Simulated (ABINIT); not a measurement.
Two runs on CsPbI2Br (P4/mmm).

```xyz
5
Lattice="6.3753 0.0000 0.0000 0.0000 6.3753 0.0000 0.0000 0.0000 5.9622" Properties=species:S:1:pos:R:3 pbc="T T T"
Cs    3.1876    3.1876    2.9811
Pb    0.0000    0.0000    0.0000
I     0.0000    3.1876    0.0000
I     3.1876    0.0000    0.0000
Br    0.0000    0.0000    2.9811
```

The cell and positions are those that the Materials Project relaxed with its own functionals (PBE, PBE+U or r2SCAN), kept fixed. Spin-orbit coupling is left out unless a run names it.

The first (ABINIT, G0W0 on PBE, norm-conserving files, 2×2×2 mesh, 273 bands, screening to 106.1 eV, Godby-Needs plasmon pole) moved the gap on the mesh from 1.48 eV to 2.55 eV.

What gap does the second give (ABINIT, evGW on PBE, norm-conserving files, 2×2×2 mesh, 273 bands, screening to 106.1 eV, Godby-Needs plasmon pole, carried to self-consistency)?

3.01 eV, that is +0.46 eV from the first. Updating W too weakens the screening and widens the gap further.

The 2×2×2 mesh is coarse for this cell, which bears on the long-range parts of exchange and screening.

Where an edge is built on 6p states of lead, bismuth or thallium, scalar-relativistic gaps usually stand too wide, by a few tenths to over one eV.

Wall times in the study that this comes from, which may hold more runs than are used here (ABINIT, PBE, CsPbI2Br, 5 atoms, cutoff 34 Ha), all on 8 MPI ranks of AMD EPYC 9R45 (Zen 5), shared host:

| run | k-mesh | bands | screening cutoff | frequencies | runs | wall time |
| --- | --- | --- | --- | --- | --- | --- |
| SCF | 4×4×4 | – | – | – | 1 | 2.8 min |
| states at fixed density | 2×2×2 | 299 | – | – | 1 | 5.2 min |
| screening | 2×2×2 | 273 | 3.9 Ha | plasmon pole | 1 | 2.6 min |
| G0W0 self-energy | 2×2×2 | 273 | 3.9 Ha | plasmon pole | 1 | 27 s |
| screening, one cycle | 2×2×2 | 273 | 3.9 Ha | plasmon pole | 6 | 50 s to 1.7 min each |
| evGW self-energy, one cycle | 2×2×2 | 273 | 3.9 Ha | plasmon pole | 3 | 5.5 to 5.9 min each |

Each time is that of one step. Some steps read the files of earlier runs, which need not all be listed here.

[Paths, hosts, dates, memory and timing lines, banners, echoed tables and standing remarks are left out of the program output.]

[Logs are printed without paths, hosts, clocks, repeated set-up lines and the standing remarks that a program may print on its own settings, such as how far it seeks lower states.]

[Runs of the session that timed out or met a known fault of the program may be left out.]

[Hosts, paths, dates, database ids (printed as entryN), source tags and the programs' standing remarks are cut or masked in the printed files.]

[G0W0 gaps are taken among the corrected bands and points alone; a level outside them can change the order at an edge.]

[Where the unnamed code stands beside ABINIT at settings called matched, ABINIT's density can come from a denser mesh and the files from another edition; pairs whose starting gaps differed by over 0.03 eV were left out, so agreement reads better than it is.]
